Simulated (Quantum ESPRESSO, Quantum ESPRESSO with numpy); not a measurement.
## Rb2Te: Seebeck coefficient, 300 K against p-type doping, fitted and tested on a withheld row

System: Rb2Te, 2 Rb and 1 Te in the cell, space group Fm-3m. Cell as run: a = 5.841, b = 5.841, c = 5.841 Å, angles 60.0, 60.0, 60.0°, 3 atoms. From the study “Rb2Te: band edges, effective masses and transport”.

Method: DFT LDA, scalar-relativistic, plane waves, GBRV ultrasoft pseudopotentials (Quantum ESPRESSO 7.5). Settings shared by all rows: cutoff 40 Ry. Semilocal functionals usually give gaps that are too small, and light masses that are too light along with them. Spin–orbit coupling is left out, which can shift and split bands of the heavier elements.

Mean of the diagonal.

Computed values, one withheld:

| p-type doping (cm⁻³) | Seebeck coefficient, 300 K (μV/K) |
| --- | --- |
| 1.000e17 | 1014.3 |
| 1.000e18 | 815.9 |
| 3.000e18 | ? |
| 1.000e19 | 617.4 |
| 3.000e19 | 522.8 |
| 1.000e20 | 419.0 |
| 3.000e20 | 324.4 |
| 1.000e21 | 220.8 |

**Question.** Choose a law, fit it, and give the withheld Seebeck coefficient, 300 K (p-type doping = 3.000e18 cm⁻³).

**Law.** For a non-degenerate semiconductor the Seebeck coefficient moves by (k/e) ln 10 = 198 μV/K for each decade of carriers, a straight line in log10 n. Only rows with |S| over 200 μV/K (a picked bound, near the onset of degeneracy) and past any maximum of |S| are used. In symbols, S = c0 + c1 log10 n, with Seebeck coefficient, 300 K in μV/K.

**Fit.** Least squares on 7 rows: the means are 19.2791 for log10 n and 562.086 for the value; the sums about the means are Sxx = 11.8636 and Sxy = -2353.7. So c1 = Sxy/Sxx = -198.397 and c0 = 562.086 − c1 × 19.2791 = 4387.

| p-type doping (cm⁻³) | log10 n | computed | fit | computed − fit |
| --- | --- | --- | --- | --- |
| 1.000e17 | 17 | 1014.3 | 1014.25 | 0.05 |
| 1.000e18 | 18 | 815.9 | 815.85 | 0.05 |
| 1.000e19 | 19 | 617.4 | 617.46 | -0.06 |
| 3.000e19 | 19.477 | 522.8 | 522.82 | -0.02 |
| 1.000e20 | 20 | 419.0 | 419.06 | -0.06 |
| 3.000e20 | 20.477 | 324.4 | 324.42 | -0.02 |
| 1.000e21 | 21 | 220.8 | 220.66 | 0.14 |

The slope is -198 μV/K a decade, 100 % of the non-degenerate 198.

**Prediction.** At p-type doping = 3.000e18 cm⁻³, log10 n = 18.477, so the law predicts 721.22 μV/K. The computed value is 721.2 μV/K, within one unit of its last digit of the prediction. The row lies between fitted rows, so this is an interpolation. The miss is of the size of the rounding of the printed values.

Wall times in the study that this comes from, which may hold more runs than are used here (Quantum ESPRESSO's pw.x, LDA, Rb2Te, 3 atoms, cutoff 40 Ry), all on 4 MPI ranks of Arm Neoverse V2, shared host:

| run | k-mesh | dense mesh | runs | wall time |
| --- | --- | --- | --- | --- |
| SCF | 4×4×4 | – | 1 | 4.3 s |
| cell relaxation | 6×6×6 | – | 1 | 57 s |
| SCF | 6×6×6 | – | 1 | 7.6 s |
| states at fixed density | 12×12×12 | 12×12×12 | 1 | 19 s |
| bands at fixed density | – | – | 2 | 13 to 37 s each |

Each time is that of one step. Some steps read the files of earlier runs, which need not all be listed here.

[Hosts, paths, dates, database ids (printed as entryN), source tags and the programs' standing remarks are cut or masked in the printed files.]
